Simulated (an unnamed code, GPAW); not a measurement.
# Optical response of a layer of CdF2 (model structure), part 2 of 2

Aim: how much light one layer of CdF2 (model structure) absorbs, and at which energies. The structure is a model built here, which may or may not match a known phase. The cell is first relaxed with the unnamed code.

GPAW 26.7.0; DFT, PBE, plane-wave PAW (GPAW data sets), scalar-relativistic, RPA, optical limit.

So far: Set-up; Relaxation.

### Step 3. Ground state

First the ground state: is it a metal or has it a gap?

This step: DFT, PBE, plane-wave PAW (GPAW data sets), scalar-relativistic, ground state (GPAW 26.7.0).

The cell differs from the one that the last finished run ended in (c 28.211 → 18.875 Å).

The input, gs.py:

```python
from ase import Atoms
from ase.dft.bandgap import bandgap
from gpaw import GPAW, PW, FermiDirac

atoms = Atoms(['Cd', 'F', 'F'],
              cell=[[3.861886697500, 0.000000000000, 0.000000000000],
                    [0.000000000000, 3.861886697500, 0.000000000000],
                    [0.000000000000, 0.000000000000, 18.874857450000]],
              scaled_positions=[[1.000000000000, 1.000000000000, 0.500000000000],
                                [0.500000000000, 0.000000000000, 0.450388016400],
                                [0.000000000000, 0.500000000000, 0.549611983600]],
              pbc=[True, True, False])
atoms.calc = GPAW(mode=PW(500), xc='PBE', kpts={'size': (6, 6, 1), 'gamma': True},
                  occupations=FermiDirac(0.05), maxiter=150, txt='gs.txt')
print('energy (eV)', atoms.get_potential_energy())
print('Fermi level (eV)', atoms.calc.get_fermi_level())
print('valence electrons', atoms.calc.get_number_of_electrons())
print('gap (eV)', bandgap(atoms.calc, output=None)[0])
print('direct gap (eV)', bandgap(atoms.calc, direct=True, output=None)[0])
atoms.calc.write('gs.gpw')
```

The run is started by

```console
> OMP_NUM_THREADS=1 python gs.py
```

Numbers of over 12 decimals in the logs are rounded to 6 here.

The program printed:

```text
__  _  _
 | _ |_)|_||  |
 |__||  | ||/\| - 26.7.0

Versions:
  Python: 3.12.14
  ASE:    3.29.0
  Numpy:  2.5.5
  Scipy:  1.18.1
  Libxc:  7.0.0

Input parameters:
  mode=PW(ecut=500.0),
  kpts=MonkhorstPack(size=(6, 6, 1), gamma=True),
  maxiter=150,
  occupations=Occupations(name='fermi-dirac', width=0.05, fixmagmom=False),
  xc=XC(name='PBE')

Diagonalizing LCAO Hamiltonian
Converting LCAO to pw mode
   .--------.
  /|        |
 * |        |
 | |        |
 | |        |
 | |        |
 | |        |
 | |        |
 | |        |
 | |        |
 | |        |
 |F|        |
 | |        |
 Cd|        |
 | |        |
 | | F      |
 | |        |
 | |        |
 | |        |
 | |        |
 | |        |
 | |        |
 | |        |
 | .--------.
 |/        /
 *--------*

Atoms  # Å, Bohr magnetons
|   | symbol |        x |        y |         z |    initial magnetic moments |
| 0 |     Cd | 3.861887 | 3.861887 |  9.437429 | ( 0.0000,  0.0000,  0.0000) |
| 1 |      F | 1.930943 | 0.000000 |  8.501010 | ( 0.0000,  0.0000,  0.0000) |
| 2 |      F | 0.000000 | 1.930943 | 10.373848 | ( 0.0000,  0.0000,  0.0000) |

Unit cell  # Å
| periodic |        x |        y |         z |   lengths |    angles |
|      yes | 3.861887 | 0.000000 |  0.000000 |  3.861887 | 90.000000 |
|      yes | 0.000000 | 3.861887 |  0.000000 |  3.861887 | 90.000000 |
|       no | 0.000000 | 0.000000 | 18.874857 | 18.874857 | 90.000000 |

Number of symmetries: 8
Symmetry operations  # r_c * U_cc + t_c -> r_c
|   | kind |            matrix            |
| 0 |  E   |  1, 0, 0,  0, 1, 0,  0, 0, 1 |
| 1 |  σ   |  1, 0, 0,  0,-1, 0,  0, 0, 1 |
| 2 |  C2  |  0, 1, 0,  1, 0, 0,  0, 0,-1 |
| 3 |  S4  |  0, 1, 0, -1, 0, 0,  0, 0,-1 |
| 4 |  S4  |  0,-1, 0,  1, 0, 0,  0, 0,-1 |
| 5 |  C2  |  0,-1, 0, -1, 0, 0,  0, 0,-1 |
| 6 |  σ   | -1, 0, 0,  0, 1, 0,  0, 0, 1 |
| 7 |  C2  | -1, 0, 0,  0,-1, 0,  0, 0, 1 |

BZ-sampling:
  Number of BZ points: 36
  Number of IBZ points: 10

  Monkhorst-Pack size: [6, 6, 1]
  Monkhorst-Pack shift: [0.083333, 0.083333, 0.0]

K-points  # in reciprocal-cell coordinates
|   |                                coordinates |     weight |
| 0 | (  0.00000000,   0.00000000,   0.00000000) | 0.02777778 |
| 1 | (  0.16666667,   0.00000000,   0.00000000) | 0.11111111 |
| 2 | (  0.16666667,   0.16666667,   0.00000000) | 0.11111111 |
| 3 | (  0.33333333,   0.00000000,   0.00000000) | 0.11111111 |
| 4 | (  0.33333333,   0.16666667,   0.00000000) | 0.22222222 |
| 5 | (  0.33333333,   0.33333333,   0.00000000) | 0.11111111 |
| 6 | (  0.50000000,   0.00000000,   0.00000000) | 0.05555556 |
| 7 | (  0.50000000,   0.16666667,   0.00000000) | 0.11111111 |
| 8 | (  0.50000000,   0.33333333,   0.00000000) | 0.11111111 |
| 9 | (  0.50000000,   0.50000000,   0.00000000) | 0.02777778 |

Plane wave coefficients: 7204
Cutoff: 500.0 eV

Spin-components: 1 (collinear spins)
Bands:           17
Projectors:      16
Spin-degeneracy: 2
Datatype:        complex128

Parallelization:
  kpt:    1
  domain: 1
  band:   1

Density:
  Valence electrons: 26.0
  Components: 1
  Grid points: [20 20 98]
  Charge: 0.0  # |e|

Potential:
  Grid points: [20 20 98]

species:
  Cd:
    name:    Cadmium
    id:
    Z:       48.0
    valence: 12
    core:    36
    charge:  0.0  # [|e|]
    compensation charges:
      type: gauss
      rc: 0.38  # [Å]
      lmax: 2
    cutoffs:
      filter: 2.12  # [Å]
      core: 2.62  # [Å]
    projectors
    | kind |    occ | energy [eV] | rcut [Å] |
    |   5s |  2.000 |      -5.655 |    1.191 |
    |   5p |  0.000 |      -1.186 |    1.228 |
    |   4d | 10.000 |     -11.739 |    1.164 |
    |    s |        |      21.556 |    1.191 |
    |    p |        |      26.026 |    1.228 |
    |    d |        |      15.473 |    1.164 |

    Using partial waves for Cd as LCAO basis

  F:
    name:    Fluorine
    id:
    Z:       9.0
    valence: 7
    core:    2
    charge:  0.0  # [|e|]
    compensation charges:
      type: gauss
      rc: 0.20  # [Å]
      lmax: 2
    cutoffs:
      filter: 1.14  # [Å]
      core: 0.74  # [Å]
    projectors
    | kind |    occ | energy [eV] | rcut [Å] |
    |   2s |  2.000 |     -29.898 |    0.635 |
    |   2p |  5.000 |     -11.110 |    0.635 |
    |    s |        |      -2.687 |    0.635 |
    |    p |        |      16.102 |    0.635 |
    |    d |        |       0.000 |    0.635 |

    Using partial waves for F as LCAO basis

Reference energy: -157601.279907  # eV

eigensolver:
  PPCG
  Converge bands: occupied
  niter=2

density mixing:
  MSR1-Mixer
  Pratt-step length: 0.05
  Maximum mixing coefficient: 0.75
  Old densities: 10
  SVD Regularization: 0.005
  Good broyden scale: 1.0
  Trust region scale: 1.0
  Backstep threshold: 4.0
  History deletion threshold: 6.0
  Fourier metric: weight=20.0, sigma=0.015

occupation numbers:
  Fermi-Dirac:
    width: 0.0500  # eV

poisson solver:
  ecut: 4000.0  # eV

xc functional:
  name: PBE with 2 nearest neighbor stencil

convergence criteria:
- Maximum [total energy] change in last 3 cyles: 0.0005 eV / valence electron
- Maximum integral of absolute [dens]ity change: 0.0001 electrons / valence electron
- Maximum integral of absolute [eigenst]ate change: 4e-08 eV^2 / valence electron
maximum number of iterations: 150

SCF iterations
|iter     |      energy | eigst |  dens |
|iter:   1||  -12.253939 | -0.66 |       |
|iter:   2||  -11.715491 | -1.81 | -1.00 |
|iter:   3||  -10.185035 | -0.36 | -1.05 |
|iter:   4||  -10.151180 | -2.47 | -1.46 |
|iter:   5||  -10.141059 | -2.92 | -1.75 |
|iter:   6||  -10.141161c| -4.54 | -2.78 |
|iter:   7||  -10.141210c| -5.57 | -3.10 |
|iter:   8||  -10.141211c| -6.67 | -3.85 |
|iter:   9||  -10.141211c| -7.80c| -4.61c|

Converged in 9 steps
Energy contributions relative to reference atoms: (reference = -157601.279907)

Energy contributions:
  Kinetic:          31.148586
  Coulomb:         -28.360770
  Zero:              0.431415
  External:          0.000000
  Xc:              -13.360442
  Entropy:          -0.000000
  Spinorbit:         0.000000
  ----------------------------
  Free energy:     -10.141211
  Extrapolated:    -10.141211

dipole moment: (0.933681, 0.933681, -0.000041)  # |e|*Ang

Fermi level: -5.721
Eigenvalues  # (at kpt = [0.000, 0.000, 0.000])
| band index |      eig [eV] | occ [0-2] |
|          0 |       -26.840 |     2.000 |
|        ... |               |           |
|          5 |       -11.791 |     2.000 |
|          6 |       -11.464 |     2.000 |
|          7 |        -8.241 |     2.000 |
|          8 |        -8.241 |     2.000 |
|          9 |        -8.114 |     2.000 |
|         10 |        -7.255 |     2.000 |
|         11 |        -7.255 |     2.000 |
|         12 |        -7.131 |     2.000 |
|         13 |        -3.209 |     0.000 |
|         14 |        -0.021 |     0.000 |
|         15 |         1.244 |     0.000 |
|         16 |         1.877 |     0.000 |

Gap: 3.783 eV
Transition (v -> c):
  (s=0, k=2, n=12, [0.17, 0.17, 0.00]) -> (s=0, k=0, n=13, [0.00, 0.00, 0.00])
Direct/indirect transitions are different
Direct gap: 3.922 eV
Transition at: (s=0, k=0, n=12, [0.00, 0.00, 0.00])
vacuum-level: 1.442  # V

--- standard output ---
energy (eV) -10.141211
Fermi level (eV) -5.721239
valence electrons 26.0
gap (eV) 3.782828
direct gap (eV) 3.921795
```

Hardware: 1 thread of Arm Neoverse V2, shared host.

Numbers from this step:

```
energy                 : -10.14 eV
Fermi energy           : -5.721 eV
gap on the k-mesh      : 3.783 eV
direct gap on the mesh : 3.922 eV
electrons              : 26
```

There is a gap, 3.78 eV on this mesh (points off the mesh can give less), so no carriers' term is needed.

### Step 4. Bands for the response

At the fixed density, many empty bands are solved on the mesh of the response, since the spectrum sums over them.

This step: DFT, PBE, plane-wave PAW (GPAW data sets), scalar-relativistic, bands at fixed density (GPAW 26.7.0).

The input, nscf.py:

```python
from ase.dft.bandgap import bandgap
from gpaw import GPAW, FermiDirac

calc = GPAW('gs.gpw').fixed_density(kpts={'size': (15, 15, 1), 'gamma': True}, nbands=62, convergence={'bands': 56},
                                    occupations=FermiDirac(0.001), txt='nscf.txt')
print('gap (eV)', bandgap(calc, output=None)[0])
print('direct gap (eV)', bandgap(calc, direct=True, output=None)[0])
print('top band over the Fermi level (eV)', min(calc.get_eigenvalues(kpt=k)[55] for k in range(len(calc.get_ibz_k_points()))) - calc.get_fermi_level())
calc.write('full.gpw', mode='all')
```

The run is started by

```console
> OMP_NUM_THREADS=1 python nscf.py
```

The program printed:

```text
Diagonalizing LCAO Hamiltonian
Converting LCAO to pw mode
convergence criteria:
- Maximum integral of absolute [eigenst]ate change: 4e-08 eV^2 / valence electron
maximum number of iterations: 150

SCF iterations
|iter     |      energy | eigst |  dens |
|iter:   1||             | +3.62 |       |
|iter:   2||             | +2.19 |       |
|iter:   3||             | +1.16 |       |
|iter:   4||             | -0.10 |       |
|iter:   5||             | -1.16 |       |
|iter:   6||             | -2.03 |       |
|iter:   7||             | -2.78 |       |
|iter:   8||             | -3.50 |       |
|iter:   9||             | -4.12 |       |
|iter:  10||             | -4.81 |       |
|iter:  11||             | -5.45 |       |
|iter:  12||             | -6.09 |       |
|iter:  13||             | -6.70 |       |
|iter:  14||             | -7.21 |       |
|iter:  15||             | -7.60c|       |
SCF steps: 15
  __  _  _
 | _ |_)|_||  |
 |__||  | ||/\| - 26.7.0

Versions:
  Python: 3.12.14
  ASE:    3.29.0
  Numpy:  2.5.5
  Scipy:  1.18.1
  Libxc:  7.0.0

Input parameters:
  mode=PW(ecut=500.0),
  convergence={'bands': 56},
  gpts=array([20, 20, 98]),
  kpts=MonkhorstPack(size=(15, 15, 1), gamma=True),
  maxiter=150,
  nbands=62,
  occupations=Occupations(name='fermi-dirac', width=0.001, fixmagmom=False),
  parallel={},
  xc=XC(name='PBE')

--- standard output ---
gap (eV) 3.785882
direct gap (eV) 3.921795
top band over the Fermi level (eV) 21.236115
```

This step gave:

| Quantity | Value |
| --- | --- |
| gap on the k-mesh | 3.786 eV |

### Step 5. Dielectric function, RPA

Local fields let the induced charge screen the field inside the cell, which as a rule lowers ε, most along directions where the density is uneven.

This step: DFT, PBE, plane-wave PAW (GPAW data sets), scalar-relativistic, RPA, optical limit (GPAW 26.7.0).

The input, df.py:

```python
from gpaw.response.df import DielectricFunction

df = DielectricFunction('full.gpw', frequencies={'type': 'nonlinear', 'domega0': 0.03, 'omega2': 8},
                        ecut=60,
                        eta=0.2,
                        nbands=56,
                        truncation='2D',
                        txt='df.txt')
for direction in ['x', 'z']:
    df.get_polarizability(xc='RPA', direction=direction, filename=f'df_{direction}.csv')
```

The run is started by

```console
> OMP_NUM_THREADS=1 python df.py
```

The program printed:

```text
Using integrator: PointIntegrator
NonLinearFrequencyDescriptor(from 0.000 to 44.193 eV, 449 points)
Nonperiodic BCs:  [False False  True]
Using integrator: PointIntegrator
NonLinearFrequencyDescriptor(from 0.000 to 44.193 eV, 449 points)
Nonperiodic BCs:  [False False  True]

Calculating chi0 body with:
    Ground state adapter containing:
    Number of spins: 1
    Number of kpoints: 225
    Number of irreducible kpoints: 36
    Number of completely occupied states: 13
    Number of partially occupied states: 13

    Linear response parametrization:
    q_c: [0.0, 0.0, 0.0]
    Number of frequency points: 449
    Planewave cutoff: 60.0
    Number of bands: 56
    Number of planewaves: 307
    Broadening (eta): 0.2

Integrating chi0 body.

Symmetries of q_c:
    Direct symmetries (Uq -> q): 8
    Indirect symmetries (TUq -> q): 8
In total 16 allowed symmetries.

36 groups of equivalent kpoints. 84.0% reduction.

Integral kind: spectral function

Calculating chi0 optical extensions with:
    Ground state adapter containing:
    Number of spins: 1
    Number of kpoints: 225
    Number of irreducible kpoints: 36
    Number of completely occupied states: 13
    Number of partially occupied states: 13

    Linear response parametrization:
    Number of frequency points: 449
    Planewave cutoff: 60.0
    Number of bands: 56
    Number of planewaves: 307
    Broadening (eta): 0.2
Integrating chi0 head and wings.

Symmetries of q_c:
    Direct symmetries (Uq -> q): 8
    Indirect symmetries (TUq -> q): 8
In total 16 allowed symmetries.

36 groups of equivalent kpoints. 84.0% reduction.

Integral kind: spectral function wings
```

Read-outs, printed or worked out from the files:

```
static polarisability along x : 0.3690 Å
strongest absorbance peak     : 13.86 eV
peak absorbance               : 3.209 %
```

Some rows of df_x.csv (energy; Re and Im without local fields; Re and Im with them):

```text
0.000000, 0.382544, 0.000000, 0.368965, 0.000000
0.429336, 0.383964, 0.001339, 0.370344, 0.001301
0.878195, 0.388611, 0.002858, 0.374859, 0.002777
1.347938, 0.397403, 0.004751, 0.383401, 0.004617
1.840057, 0.412030, 0.007394, 0.397614, 0.007185
2.356191, 0.435863, 0.011675, 0.420775, 0.011344
2.898142, 0.476835, 0.020383, 0.460578, 0.019790
3.467895, 0.560132, 0.048395, 0.541374, 0.046825
4.067647, 0.680375, 0.299620, 0.660314, 0.287797
4.699832, 0.421909, 0.381704, 0.410001, 0.374876
5.367152, 0.341035, 0.371507, 0.331988, 0.363718
6.072622, 0.296812, 0.355923, 0.290809, 0.352581
6.819608, 0.200946, 0.367156, 0.197697, 0.386945
7.611886, 0.177563, 0.257488, 0.130792, 0.281972
8.453705, 0.279953, 0.295807, 0.208772, 0.268076
9.349861, 0.267371, 0.403229, 0.236770, 0.320796
10.305790, 0.102359, 0.435985, 0.125228, 0.387228
11.327680, 0.030659, 0.331905, 0.041327, 0.327605
12.422601, 0.046664, 0.347439, 0.032160, 0.320977
13.598673, -0.005082, 0.411880, 0.009157, 0.365182
14.865263, -0.078224, 0.279724, -0.063431, 0.246824
```

The absorbance of the free sheet, E ∥ x has structure finer than the step of the table below, so its rows give means over 0.5 eV, whole bins alone (the curve runs from 0 to 15.0 eV). Peaks (eV: height): 6.82: 1.65, 13.86: 3.21.

Values under the direct gap are tails of Lorentzian lines. The absorbance of the free sheet, E ∥ x by photon energy; means over each step:

photon energy (eV), absorbance of the free sheet, E ∥ x (%) and a bar:
```
      0.5       0.00 
      1.0       0.00 
      1.5       0.01 
      2.0       0.01 
      2.5       0.02 
      3.0       0.04 
      3.5       0.12 #
      4.0       0.61 ######
      4.5       1.09 ###########
      5.0       1.14 ###########
      5.5       1.24 ############
      6.0       1.33 #############
      6.5       1.51 ###############
      7.0       1.57 ################
      7.5       1.40 ##############
      8.0       1.23 ############
      8.5       1.43 ##############
      9.0       1.59 ################
      9.5       2.03 ####################
     10.0       2.41 ########################
     10.5       2.49 #########################
     11.0       2.48 #########################
     11.5       2.29 #######################
     12.0       2.38 ########################
     12.5       2.44 ########################
     13.0       2.48 #########################
     13.5       2.99 ##############################
     14.0       3.02 ##############################
     14.5       2.47 #########################
```

The Im polarisability per area has structure finer than the step of the table below, so its rows give means over 0.5 eV, whole bins alone (the curve runs from 0 to 15.0 eV). Peaks (eV: height): E ∥ x 4.42: 0.393, 9.96: 0.395, 13.86: 0.376; E ∥ z 6.28: 0.0645.

Values under the direct gap are tails of Lorentzian lines. The Im polarisability per area by photon energy; means over each step:

```csv
photon energy (eV),E ∥ x (Å),E ∥ z (Å)
0.5,0.00153,2.1e-4
1.0,0.00323,4.5e-4
1.5,0.00535,7.2e-4
2.0,0.00833,0.00107
2.5,0.0132,0.00159
3.0,0.0230,0.00255
3.5,0.0547,0.00545
4.0,0.237,0.0194
4.5,0.383,0.0317
5.0,0.363,0.0367
5.5,0.359,0.0420
6.0,0.352,0.0546
6.5,0.370,0.0595
7.0,0.359,0.0463
7.5,0.297,0.0315
8.0,0.244,0.0242
8.5,0.268,0.0252
9.0,0.282,0.0273
9.5,0.342,0.0317
10.0,0.388,0.0413
10.5,0.382,0.0597
11.0,0.364,0.0758
11.5,0.320,0.0947
12.0,0.319,0.111
12.5,0.314,0.111
13.0,0.307,0.105
13.5,0.359,0.106
14.0,0.349,0.121
14.5,0.275,0.141
```

The Re polarisability per area by photon energy:

```csv
photon energy (eV),E ∥ x (Å),E ∥ z (Å)
0.0,0.369,0.141
0.5,0.371,0.141
1.0,0.377,0.142
1.5,0.387,0.143
2.0,0.404,0.145
2.5,0.429,0.149
3.0,0.471,0.154
3.5,0.548,0.162
4.0,0.671,0.172
4.5,0.456,0.165
5.0,0.380,0.159
5.5,0.318,0.158
6.0,0.291,0.157
6.5,0.264,0.138
7.0,0.169,0.127
7.5,0.139,0.128
8.0,0.176,0.141
8.5,0.208,0.150
9.0,0.220,0.163
9.5,0.230,0.170
10.0,0.155,0.186
10.5,0.108,0.192
11.0,0.0506,0.198
11.5,0.0488,0.192
12.0,0.0534,0.178
12.5,0.0273,0.166
13.0,0.0534,0.164
13.5,0.0227,0.176
14.0,-0.0753,0.183
14.5,-0.0917,0.186
```

### Step 6. Results

```
static polarisability along x : 0.369 Å
strongest absorbance peak     : 13.9 eV
peak absorbance               : 3.21 %
```

At this level (PBE, RPA) the CdF2 sheet has a static in-plane polarisability of 0.37 Å and absorbs 0.0 % of green light at normal incidence. In the base run the highest peak of the absorbance is 3.2 % of normally incident light, at 13.86 eV (E ∥ x, up to 15 eV). On the mesh the gap is 3.79 eV and the least direct gap 3.92 eV, so on this mesh the band edges lie at different points. Excitons and phonon-assisted transitions are missing; PBE gaps are as a rule too small, which pulls the onset down and the polarisability up. The sum runs over mesh points, so small or evenly spaced maxima can still be ripples of the mesh. GPAW gives the polarisability directly, with the Coulomb interaction cut off across the sheet. In this version of GPAW the matrix elements of the optical limit are incomplete, which can lower ε − 1 by up to a tenth where first-row anions or d states rule, and shift it by more in d metals. Besides steps told in other documents, this task had 1 run with a known fault of program or setting; those not told in a step above aren't shown.

[Machine, clock and banner lines and Python warnings are left out of the logs.]

[Logs are printed without paths, hosts, clocks, repeated set-up lines and the standing remarks that a program may print on its own settings, such as how far it seeks lower states.]

[Hosts, paths, dates, database ids (printed as entryN), source tags and the programs' standing remarks are cut or masked in the printed files.]
